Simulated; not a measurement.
# Angle-resolved view of monolayer Bi2Te3, strain -2 %, part 2 of 2

How far below the vacuum do the levels of monolayer Bi2Te3, strain -2 % lie, and where along the normal do they sit? Spin–orbit coupling is left out of the bands unless a step names it.

DFT, PBEsol, plane-wave PAW, scalar-relativistic; PAW set soft_1.

So far, gap on the k-mesh (eV): step 2 (relaxation) 1.07.

### Step 3. Bands by layer

The main run: bands along the zone's path, the projected DOS and the planar potential.

input.yaml reads:

```yaml
crystal:
  lattice:
    - [4.29828, 0.0, 0.0]
    - [-2.14914, 3.7224196726, 0.0]
    - [0.0, 0.0, 22.5530903334]
  atoms:
    - { symbol: Te, position: [0.3333333333, 0.6666666667, 0.6659809016] }
    - { symbol: Bi, position: [0.0, 0.0, 0.5892274312] }
    - { symbol: Te, position: [0.6666666667, 0.3333333333, 0.5] }
    - { symbol: Bi, position: [0.3333333333, 0.6666666667, 0.4107725688] }
    - { symbol: Te, position: [0.0, 0.0, 0.3340190984] }
kpoints:
  mp_grid: { grid: [6, 6, 1] }
scf:
  occupations: { method: fermi_dirac, width: 0.02 }
  n_extra_bands: 11
hamiltonian:
  xc: pbesol
  pseudopotentials: { kind: paw, paw: { folder: soft_1 }, xc_functional: pbe }
output:
  forces: true
  write_potential: true
  volumetric_format: []
  dos:
    projected: true
    de: 0.05
    e_range: [-30, 12]
    method: { smearing: { sigma: 0.12, scheme: gaussian } }
  eigenstates:
    kpoints:
      - [0.33333333, 0.33333333, 0.0]
      - [0.31666667, 0.31666667, 0.0]
      - [0.3, 0.3, 0.0]
      - [0.28333333, 0.28333333, 0.0]
      - [0.26666667, 0.26666667, 0.0]
      - [0.25, 0.25, 0.0]
      # [... 40 more points ...]
      - [0.36666667, 0.26666667, 0.0]
      - [0.35, 0.3, 0.0]
    e_range: [-8.0, 6.0]
    unfold:
      supercell_matrix: [[1, 0, 0], [0, 1, 0], [0, 0, 1]]
      layers:
        axis: 3
        edges: [0.156659, 0.439437, 0.439537, 0.560462, 0.560562, 0.84334]
```

Command:

```console
dft run input.yaml --threads 4 --pin off --max-ram 11264MiB --backend cpu --events-out ev --progress --plain --runs-dir out
```

Numbers of over 12 decimals in the logs are rounded to 6 here.

Log:

```text
[...]
Crystal: 5 atoms, lattice volume = 360.849 Å³
Basis set: ecut = 420 eV, 6993 PW (Γ), exchange–correlation on 60×60×320 points (8 copies of the dense FFT grid, shifted against one another)
Bands: 50, of which v1, the nominal top of the filled ones, is band 39 counted from 1 (38 counted from 0)
Symmetry: 12 space group operations
[...]
k-points: 7 of 36
[...]
SCF iter   9: F=-45194.662035 eV  HF=-45194.662035 eV  |F-HF|=5.41e-9  |Δ(HF+E_count)|=   2.32e-7  Δρ=1.06e-6  dr2=6.43e-9  ethr=1.28e-10  ⟨swp⟩=20.9  Hψ=3034  notcnv=0
SCF 1 converged in 9 iterations: F = -45194.662035 eV  dr2 = 6.43e-9
[...]
NSCF: frozen V_eff on 48 k-points
[...]
SCF converged after 9 iterations
Free energy (F): -45194.662035 eV
[...]
Internal energy: -45194.662035 eV  (E = F + TS)
E sigma→0 (E₀):  -45194.662035 eV
Fermi energy:    1.705970 eV
[...]
--- Forces (eV/Å), atoms counted from 1 ---
  atom   1  Te     0.00000000    -0.00000000     0.09496418
  atom   2  Bi     0.00000000     0.00000000     0.07287359
  atom   3  Te    -0.00000000    -0.00000000     0.00000000
  atom   4  Bi     0.00000000    -0.00000000    -0.07287359
  atom   5  Te     0.00000000     0.00000000    -0.09496418
  max |Σ_I F_I| component: 4.16e-17 eV/Å
--- Band table (eV; the first three rows and the last of 7) ---
  k-point 0: bands = [... 35 lower, 0.3443, 0.7438, 0.8734, 0.8734, 2.2232, 2.7848, 2.7848, 3.6409, ... 7 higher]
  k-point 1: bands = [... 35 lower, -0.0221, 0.7767, 0.9163, 1.1529, 2.6927, 3.1566, 3.2587, 4.0508, ... 7 higher]
  k-point 2: bands = [... 35 lower, -0.5160, 0.1363, 0.7048, 0.7230, 2.7620, 3.4411, 3.5529, 4.5217, ... 7 higher]
  k-point 6: bands = [... 35 lower, -1.2430, -0.0874, 0.6959, 0.6959, 3.0680, 3.7984, 3.7984, 5.1336, ... 7 higher]
```

The job ended after 4.2 s (4 threads of AMD EPYC 9B45 (Zen 5), shared host; peak memory 1 GiB; 16 s of CPU time).

Numbers from this step:

- free energy: -45194.6620 eV
- zero of energy: valence-band maximum
- share of occupied states in no projected shell: 0.0043 of the occupied states in the window
- ionisation potential, upper face: 5.361 eV
- ionisation potential, lower face: 5.361 eV
- gap on the path: 1.028 eV

A(k,E), total over k along the path and E. Zero: valence-band maximum.

Ten even steps from '_' (0.01 eV⁻¹) to '@' (6.51 eV⁻¹), each cell a mean:
```
____--==--..::--++++--::::::----====--::::::::......____..__
::..__..::======--==============::..____......__....::==::::
::==++======--..__________________::==--::..::::::::==------
......::::..::==--______________::::::====++====**++::......
__________..::..::--::..____::--====--::........____________
======----::------::==******==--..::------::::::....::--====
::::::======------==--::::::--====::::..::::::--==++==--::::
______________..::::==++==++--::::::::......::::..__________
________________________..__________________________________
____________..::----::......::::::::..______________________
====----==++==--::--++######++====----====------------======
::::----::..::--====++##@@%%++==::----::::--------==--::::::
______....::::--==++++==::--****========--::::::::..________
--::::::::--++++==--::......::--==++--::::::--------==------
::--==++++--..::--..__________......----====------::::--::::
::--::..__..--::__________________::....::::----======--::::
++========::________________________..::______________::--++
....____________________________________..::::::::::::::....
____________________________________________________________
____________________________________________________________
____________________________________________________________
____________________________________________________________
```
Columns: k along the path (Å⁻¹) from 0 to 2.31; rows upwards: E (eV) from -7.15 to 5.76.

A(k,E), top over k along the path and E. Zero: valence-band maximum.

Ten even steps from '0' (0.00 eV⁻¹) to '9' (2.47 eV⁻¹), each cell a mean:
```
002321124421112333322222210010
210023333334443320000110111322
234443200000000002321122123332
111121132000000022234444542111
000001211320002343221111000000
444333333245664212333322112344
223444433432224443222233554422
000000012245453222221222100000
000000000000100000000000000000
000000123321012221000000000000
333234421246764442333333323333
122321134457986433222333233221
000112234553235544544322210000
332223554321012244322333344433
245553112100000111333332222332
222101320000000001012233444222
333332000000000000110000000223
110000000000000000001111111111
000000000000000000000000000000
000000000000000000000000000000
000000000000000000000000000000
000000000000000000000000000000
```
Columns: k along the path (Å⁻¹) from 0 to 2.31; rows upwards: E (eV) from -7.15 to 5.76.

A(k,E), middle over k along the path and E. Zero: valence-band maximum.

Ten even steps from '0' (0.00 eV⁻¹) to '9' (1.61 eV⁻¹), each cell a mean:
```
004641114542223311001111110020
421136654211011221001111112634
457665410000000014652222247454
111332254100000133357777873211
000001222531013455432222100000
333211233347774412222211112233
111233223431113332111222343211
000000011245453221111111100000
000000000000100000000000000000
000001124421112332100000000000
655466542578996665565555434666
234431245346974213333444454332
100011233576467752222111110001
111114544642124467532111112211
112453135200000122445655432211
144213640000000013112234456431
976774100000000000231000001479
111000000000000000003433333321
000000000000000000000000000000
000000000000000000000000000000
000000000000000000000000000000
000000000000000000000000000000
```
Columns: k along the path (Å⁻¹) from 0 to 2.31; rows upwards: E (eV) from -7.15 to 5.76.

Peaks of A(k,E) at the labelled points: for each region the eleven nearest the zero at most, each over 6 % of that point's highest, and the highest may be left out; weight and spread sum the levels within three half widths or 0.3 eV, so near peaks share levels. Peaks of the spectral function, the first 40 of 94 rows:

```tsv
point	weight on	E (eV)	A (1/eV)	weight near the peak	rms spread of levels (eV)
K	total	-4.27	4.255	1	0
K	total	-3.83	8.152	2	0
K	total	-3.13	4.2	1	0
K	total	-2.39	7.974	2	0
K	total	-1.25	4.098	1	0
K	total	-0.47	7.916	2	0
K	total	1.91	4.103	1	0
K	total	2.65	7.976	2	0
K	total	3.97	4.098	1	0
K	total	4.65	7.964	2	0
K	top	-4.27	1.523	0.365	0
K	top	-3.83	1.938	0.467	0
K	top	-3.13	1.961	0.475	0
K	top	-2.39	3.453	0.868	0
K	top	-1.25	1.35	0.328	0
K	top	-0.47	2.58	0.651	0
K	top	1.91	1.791	0.438	0
K	top	2.65	3.144	0.788	0
K	top	3.97	1.475	0.361	0
K	top	4.65	2.482	0.622	0
K	middle	-4.27	1.206	0.269	0
K	middle	-3.83	4.273	1.066	0
K	middle	-3.13	0.278	0.05	0
K	middle	-2.39	1.065	0.263	0
K	middle	-1.25	1.396	0.343	0
K	middle	-0.47	2.754	0.697	0
K	middle	1.91	0.519	0.123	0
K	middle	2.65	1.683	0.422	0
K	middle	3.97	1.146	0.278	0
K	middle	4.65	2.992	0.754	0
Γ	total	-1.83	4.17	1	0
Γ	total	-1.13	8.742	3	0.144
Γ	total	-0.83	12.36	3	0.012
Γ	total	-0.29	9.47	3	0.061
Γ	total	1.07	4.247	1	0
Γ	total	1.63	8.169	2	0
Γ	total	2.63	8.876	3	0.073
Γ	total	4.83	4.618	2	0.098
Γ	total	5.03	4.729	2	0.098
Γ	total	5.47	4.221	1	0
```

The DOS has structure finer than the step of the table below, so its rows give means over 2 eV, whole bins alone (the curve runs from -24.5 to 5.93 eV). Peaks (eV: height): total -22.6: 85.2; Te 5p -2.4: 4.05, -1.1: 5.14, -0.4: 7.35, 2.3: 4.07; Te 5s -10.2: 4.79, -9.7: 2.08, -9.3: 2.03, -8.8: 1.43; Bi 6p -3.2: 2.37, -2.4: 2.58, 1.9: 2.90, 2.3: 4.76; Bi 6s -12.2: 1.41, -11.4: 1.53, -11.0: 2.20, -9.3: 1.27.

Table of DOS by E, zero at the valence-band maximum; means over each step; values in states/eV/cell:

```tsv
E (eV)	total	Te 5p	Te 5s	Bi 6p	Bi 6s	Bi 5d
-22	10.00	0.0117	0.00447	6.1e-4	2.3e-5	9.98
-20	0	0	0	0	0	0
-18	0	0	0	0	0	0
-16	0	0	0	0	0	0
-14	0.0105	3.5e-4	0.00467	6.2e-5	0.00538	0
-12	1.65	0.117	0.593	0.0930	0.843	8.3e-4
-10	2.54	0.0805	1.63	0.221	0.603	0.00373
-8	0.796	0.0424	0.408	0.0363	0.308	3.0e-4
-6	0	3.9e-5	0	3.5e-5	0	0
-4	2.24	1.21	0.0545	0.944	0.0143	0.00144
-2	4.12	2.63	0.114	1.28	0.0516	0.00432
0	2.65	2.36	0.0119	0.101	0.138	0.00485
2	3.26	1.23	0.119	1.73	0.0242	0.00129
4	3.64	1.13	0.0426	1.33	0.00468	2.1e-4
```

Simulated valence spectra by photon energy, shown to 13 eV, since a deeper line would dwarf them at some energies; the 100 % can be that line's tail at the edge; this run's widths, added to any smearing of the DOS itself: Gaussian 0.1 eV, Lorentzian 0.2 eV plus 0.03 an eV of depth. Intensity against binding energy, zero at the valence-band maximum; values in % of the maximum within 13 eV:

```tsv
binding energy (eV)	21.2 eV	40.8 eV	900 eV	1486.7 eV	9251.7 eV
-1.0	2.38	2.90	2.84	2.92	2.94
-0.5	5.45	5.98	5.87	5.96	6.00
0.0	40.3	40.8	40.4	40.4	40.4
0.5	92.0	92.3	91.8	91.7	90.7
1.0	66.1	67.0	63.5	63.5	63.0
1.5	52.5	54.0	47.5	47.7	51.7
2.0	77.8	76.5	69.1	70.0	80.8
2.5	66.5	63.4	59.1	60.4	71.6
3.0	58.0	52.6	51.9	53.5	64.9
3.5	44.6	36.8	40.3	42.3	52.9
4.0	20.4	16.6	19.3	20.5	25.7
4.5	20.6	16.4	19.5	20.7	26.3
5.0	4.80	4.84	5.61	5.97	7.30
5.5	2.01	2.83	3.31	3.54	4.23
6.0	1.32	2.39	2.96	3.17	3.87
6.5	1.06	2.31	3.16	3.39	4.35
7.0	1.09	2.57	4.21	4.49	6.36
7.5	1.88	3.87	8.71	9.21	14.9
8.0	2.50	4.93	12.2	12.8	21.3
8.5	5.01	8.86	24.3	25.4	43.4
9.0	6.95	13.3	36.7	37.9	64.2
9.5	7.54	15.5	42.9	44.1	74.1
10.0	6.41	15.3	44.4	45.8	75.1
10.5	7.56	14.9	44.3	46.3	78.5
11.0	6.98	13.4	36.4	38.6	68.8
11.5	-	12.2	31.8	33.8	60.1
12.0	-	10.5	26.4	28.2	49.3
12.5	-	7.72	17.8	19.1	32.2
```

Maxima picked by a test of local sharpness, so broad peaks and shoulders can be missing; peaks within 0.45 eV of a curve's cut are left out. Valence peaks, by row, the first 40 of 51 rows:

```tsv
photon energy (eV)	binding energy (eV)	height (% of the maximum within 13 eV)	main shell	its share (%)
21.2	10.35	7.854	Bi 6p	50.98
21.2	9.297	7.866	Bi 6s	44.5
21.2	4.297	26.17	Te 5p	57.22
21.2	3.147	61.98	Te 5p	65.46
21.2	2.347	75.46	Te 5p	69.99
21.2	1.897	81.3	Te 5p	72.27
21.2	1.097	70.52	Te 5p	89.07
21.2	0.3469	100	Te 5p	94.76
40.8	22.55	1510	Bi 5d	99.97
40.8	11.05	13.48	Te 5s	39.52
40.8	10.25	17.25	Te 5s	59.86
40.8	9.597	15.6	Te 5s	60.36
40.8	4.297	20.64	Te 5p	60.58
40.8	3.097	56.15	Te 5p	74.21
40.8	2.347	73.92	Te 5p	78.76
40.8	1.897	80.6	Te 5p	80.73
40.8	1.097	71.29	Te 5p	91.22
40.8	0.3469	100	Te 5p	95.18
900	22.55	1298	Bi 5d	99.96
900	11.05	36.73	Te 5s	51.96
900	10.25	53.2	Te 5s	80.7
900	9.347	43.44	Te 5s	69.38
900	7.797	12.98	Te 5s	58.71
900	4.297	24.41	Te 5p	63.85
900	3.147	55.06	Te 5p	70.28
900	2.347	66.79	Te 5p	72.61
900	1.897	71.82	Te 5p	74.92
900	1.097	67.02	Te 5p	88.9
900	0.3469	100	Te 5p	91.23
1487	22.55	1486	Bi 5d	99.96
1487	11.05	38.96	Te 5s	48.86
1487	10.25	55.22	Te 5s	78.83
1487	9.347	44.83	Te 5s	66.44
1487	7.797	13.7	Te 5s	56.01
1487	4.297	25.88	Te 5p	60.97
1487	3.147	56.84	Te 5p	66.94
1487	2.347	67.84	Te 5p	69.31
1487	1.897	72.71	Te 5p	71.69
1487	1.097	67.04	Te 5p	87.22
1487	0.3469	100	Te 5p	90.01
```

The planar mean, electrostatic potential oscillates, so the rows of the table below give means over windows of 0.5 Å about each position, cut where the curve ends. Its maxima inside the range that stand out by 2 % of the span (Å: eV): 8.32: -3.84, 10.29: -0.852, 11.28: -2.47, 12.26: -0.852, 14.24: -3.84. Its minima: 8.03: -4.24, 9.30: -8.21, 10.85: -3.34, 11.70: -3.34, 13.25: -8.21, 14.52: -4.24.

From the valence-band maximum. Table of planar mean, electrostatic potential by z; means over each step:

z (Å), planar mean, electrostatic potential (eV) and a bar from the least value:
```
      0.0       5.36 ##############################
      0.5       5.36 ##############################
      1.0       5.36 ##############################
      1.5       5.36 ##############################
      2.0       5.36 ##############################
      2.5       5.36 ##############################
      3.0       5.36 ##############################
      3.5       5.36 ##############################
      4.0       5.36 ##############################
      4.5       5.35 ##############################
      5.0       5.32 ##############################
      5.5       5.20 ##############################
      6.0       4.68 ############################
      6.5       2.56 #######################
      7.0      -1.86 #############
      7.5      -2.73 ###########
      8.0      -3.95 ########
      8.5      -4.41 #######
      9.0      -7.35 
      9.5      -7.23 #
     10.0      -2.94 ###########
     10.5      -1.94 #############
     11.0      -2.96 ###########
     11.5      -2.89 ###########
     12.0      -2.16 #############
     12.5      -2.53 ############
     13.0      -6.89 ##
     13.5      -7.55 
     14.0      -4.65 #######
     14.5      -3.99 ########
     15.0      -2.82 ###########
     15.5      -2.11 #############
     16.0       2.09 ######################
     16.5       4.57 ############################
     17.0       5.17 ##############################
     17.5       5.31 ##############################
     18.0       5.35 ##############################
     18.5       5.36 ##############################
     19.0       5.36 ##############################
     19.5       5.36 ##############################
     20.0       5.36 ##############################
     20.5       5.36 ##############################
     21.0       5.36 ##############################
     21.5       5.36 ##############################
     22.0       5.36 ##############################
```

The broadened DOS, unweighted empty DOS by E, zero at the valence-band maximum; read off at these points:

```tsv
E (eV)	broadened DOS, unweighted empty DOS (states/eV/cell)
-0.97	0
-0.77	0
-0.57	0
-0.27	0
-0.07	0
0.03	0
0.13	2.3e-5
0.33	5.4e-4
0.53	0.00611
0.73	0.0341
1.03	0.201
1.23	0.655
1.43	1.71
1.63	2.99
1.83	3.98
2.03	4.90
2.33	5.94
2.53	4.76
2.73	2.97
2.93	2.18
3.13	2.30
3.33	2.82
3.63	3.62
3.83	3.65
4.03	3.81
4.23	4.13
4.43	4.49
4.53	4.55
4.63	4.42
4.93	3.22
5.13	2.51
5.33	2.14
```

The spectra weight each projected shell by its atomic cross section (Dirac–Hartree–Slater) and angular factor, for unpolarised light with the analyser at 45° from the beam. Broadening, on top of any smearing of the DOS itself: a Gaussian of 0.1 eV and a Lorentzian of 0.2 eV plus 0.03 times the binding energy (full widths), Fermi edge at 300 K. Each atom is damped by exp[−depth/(λ cos θ)], θ = 75° from the normal, λ from the universal curve. Curves are cut 10 eV under the photon energy, above any shell that the free atom's threshold puts out of reach, or at the lower edge of the window: 11.2 eV at 21.2 eV, 24.5 eV at 40.8 eV, 24.5 eV at 900 eV, 24.5 eV at 1486.7 eV and 24.5 eV at 9251.7 eV. Dipole terms alone, which is rough above 3 keV; no background, satellites or final-state effects.

Share of each shell in the spectrum's area (%), by photon energy:

```tsv
shell	21.2 eV	40.8 eV	900 eV	1486.7 eV	9251.7 eV
Te 5s	0.8	1.4	5.4	4.8	9.2
Te 5p	72.9	9.5	9.7	8.5	9.2
Bi 6s	4.0	0.3	2.0	2.1	6.0
Bi 6p	22.4	1.7	1.8	1.9	4.6
Bi 5d	0.0	87.0	81.1	82.8	71.1
```

Regions along c: top from 12.6 to 19.0 Å, middle from 9.9 to 12.6 Å.

States with weight above 0.08 nearest the zero at K of the zone, within the window kept, -7.4 to 5.8 eV (levels that the program groups as degenerate share a row):

```tsv
E (eV)	weight, total	weight, top	weight, middle
-4.27	1.00	0.36	0.27
-3.82	2.00	0.47	1.07
-3.13	1.00	0.47	0.05
-2.40	2.00	0.87	0.26
-1.24	1.00	0.33	0.34
-0.46	2.00	0.65	0.70
1.92	1.00	0.44	0.12
2.65	2.00	0.79	0.42
3.98	1.00	0.36	0.28
4.66	2.00	0.62	0.75
```

States with weight above 0.08 nearest the zero at Γ of the zone, within the window kept, -7.4 to 5.8 eV (levels that the program groups as degenerate share a row):

```tsv
E (eV)	weight, total	weight, top	weight, middle
-1.83	1.00	0.28	0.43
-1.14	2.00	0.54	0.92
-0.83	1.00	0.43	0.14
-0.81	2.00	0.94	0.13
-0.41	1.00	0.41	0.17
-0.28	2.00	0.61	0.78
1.07	1.00	0.32	0.36
1.63	2.00	0.81	0.37
2.49	1.00	0.29	0.41
2.64	2.00	0.77	0.46
```

States with weight above 0.08 nearest the zero at M of the zone, within the window kept, -7.4 to 5.8 eV (levels that the program groups as degenerate share a row):

```tsv
E (eV)	weight, total	weight, top	weight, middle
-3.14	1.00	0.28	0.43
-2.73	1.00	0.29	0.41
-1.99	1.00	0.47	0.06
-1.86	1.00	0.42	0.16
-1.14	1.00	0.33	0.35
-0.67	1.00	0.39	0.23
-0.55	1.00	0.28	0.44
1.54	1.00	0.40	0.21
2.22	1.00	0.41	0.18
2.30	1.00	0.41	0.18
```

The largest force component on a free atom is 0.095 eV/Å. The relaxation held a dispersion term that this run leaves out, so the two needn't agree; the term doesn't enter the levels.

### Step 4. Summary of results

```yaml
ionisation_potential: 5.36 eV
electron_affinity_kohn_sham: 4.33 eV
```

What this shows: The valence top of monolayer Bi2Te3, strain -2 % lies 5.36 eV below the vacuum and the lowest empty level 4.33 eV. The gap on the path is indirect, from a point between K and Γ to Γ. At 21.2 eV the valence spectrum has its highest listed peaks within 10.8 eV at 0.3 eV (Te 5p), 1.1 eV (Te 5p), 1.9 eV (Te 5p), 2.3 eV (Te 5p) and 3.1 eV (Te 5p). At 1486.7 eV the valence spectrum has its highest listed peaks within 13 eV at 0.3 eV (Te 5p), 1.1 eV (Te 5p), 1.9 eV (Te 5p), 2.3 eV (Te 5p) and 3.1 eV (Te 5p), and the deeper Bi 5d line at 22.5 eV is higher still (without the spin–orbit splitting that a measurement shows). The shell named is the one with most of the intensity, cross sections included, not always the one with most states there. The strain counts from the parent's lattice, not from this functional's own. Where the k-mesh misses a band edge that the path finds, ionisation potential and affinity are moved to the path's edges (step: bands). Semilocal functionals put filled localised shells such as Bi 5d too near the top of the filled states. Spin–orbit coupling is left out, which matters for the heavy atoms here. The affinity uses the Kohn–Sham gap, which is too small, so the true affinity is lower and the true ionisation potential usually higher.

[Logs are printed without paths, hosts, clocks, repeated set-up lines and the standing remarks that a program may print on its own settings, such as how far it seeks lower states.]

[Hosts, paths, dates, database ids (printed as entryN), source tags and the programs' standing remarks are cut or masked in the printed files.]

[Maps of the electrostatic potential energy from the program leave out the sawtooth potential of an applied field or a dipole correction, so their vacuum need not be flat; work functions include it.]
